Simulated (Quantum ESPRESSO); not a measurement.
Computed results, one entry a study.

**BaO (Fm-3m): modes at Γ and the response to a field**

It takes space group Fm-3m (No. 225, cubic). Conventional cell: a = 5.442 Å, b = 5.442 Å, c = 5.442 Å, α = 90.00°, β = 90.00°, γ = 90.00°. Nearest to Ba lie 6 O at 2.72 Å. Nearest to O lie 6 Ba at 2.72 Å. Farther neighbours and most contacts between anions are not listed.

```
method                                                                 : DFT LDA, scalar-relativistic, plane waves, PseudoDojo norm-conserving pseudopotentials
program                                                                : Quantum ESPRESSO 7.5
settings of one run                                                    : cutoff 72 Ry, 8×8×8 k-mesh, fixed occupations, response threshold 1.00e-18, field response on, q point (0, 0, 0)
notes                                                                  : The database entry behind the starting cell differs from later determinations by our own check (0.1 to 0.3 % short, probably kX units). Left out of this account: PBE with PseudoDojo NC, since it is gradient-corrected and no frozen-mode check or second program bears its response out. What is said of the levels holds for those shown. These are harmonic frequencies at zero temperature: anharmonic shifts and linewidths and thermal expansion are left out. Spin-orbit coupling is left out, which can matter for the heavy elements here. The relaxation ran at 72 Ry, under the 84 Ry recommended for these files; the stress of so short a basis can leave the cell about one per cent too small.
space group after relaxation                                           : Fm-3m
volume per atom                                                        : 20.2 Å³
gap on the k-mesh                                                      : 1.68 eV
highest optical zone-centre mode (no LO-TO term)                       : 100.9 cm⁻¹
highest mode moved by the LO-TO term                                   : 405.7 cm⁻¹
mean high-frequency dielectric constant                                : 4.34
largest Born charge in size (third of the trace)                       : 2.80 e
mean static dielectric constant                                        : 70.1
imaginary optical modes at the zone centre (no q mesh in this session) : none
```

At the LDA level the optical modes of BaO (Fm-3m) at the zone centre (no LO-TO term) lie at 101 cm⁻¹. Along the directions run, the highest mode that the macroscopic field moves lies at 406 cm⁻¹.

Measured cost of this study's runs, whether or not they are used above (LDA, BaO, 2 atoms, cutoff 72 Ry), on shared hosts:

| program | run | k-mesh | hardware | runs | wall time |
| --- | --- | --- | --- | --- | --- |
| Quantum ESPRESSO's pw.x | SCF | 6×6×6 | 4 MPI ranks of Arm Neoverse V2 | 1 | 2.6 s |
| Quantum ESPRESSO's pw.x | cell relaxation | 8×8×8 | 4 MPI ranks of Arm Neoverse V2 | 2 | 16 to 21 s each |
| Quantum ESPRESSO's pw.x | SCF | 8×8×8 | 4 MPI ranks of Arm Neoverse V2 | 1 | 5.4 s |
| Quantum ESPRESSO's ph.x | phonons by linear response | 8×8×8 | 4 MPI ranks of Arm Neoverse V2 | 1 | 70 s |
| Quantum ESPRESSO's dynmat.x | zone-centre modes, IR and Raman | 8×8×8 | 1 thread of Arm Neoverse V2 | 2 | 0.47 s each |

Each time is that of one step. Some steps read the files of earlier runs, which need not all be listed here.

[Host names and launcher messages were left out of these logs when they were recorded.]

[Logs are printed without paths, hosts, clocks, repeated set-up lines and the standing remarks that a program may print on its own settings, such as how far it seeks lower states.]

[Hosts, paths, dates, database ids (printed as entryN), source tags and the programs' standing remarks are cut or masked in the printed files.]
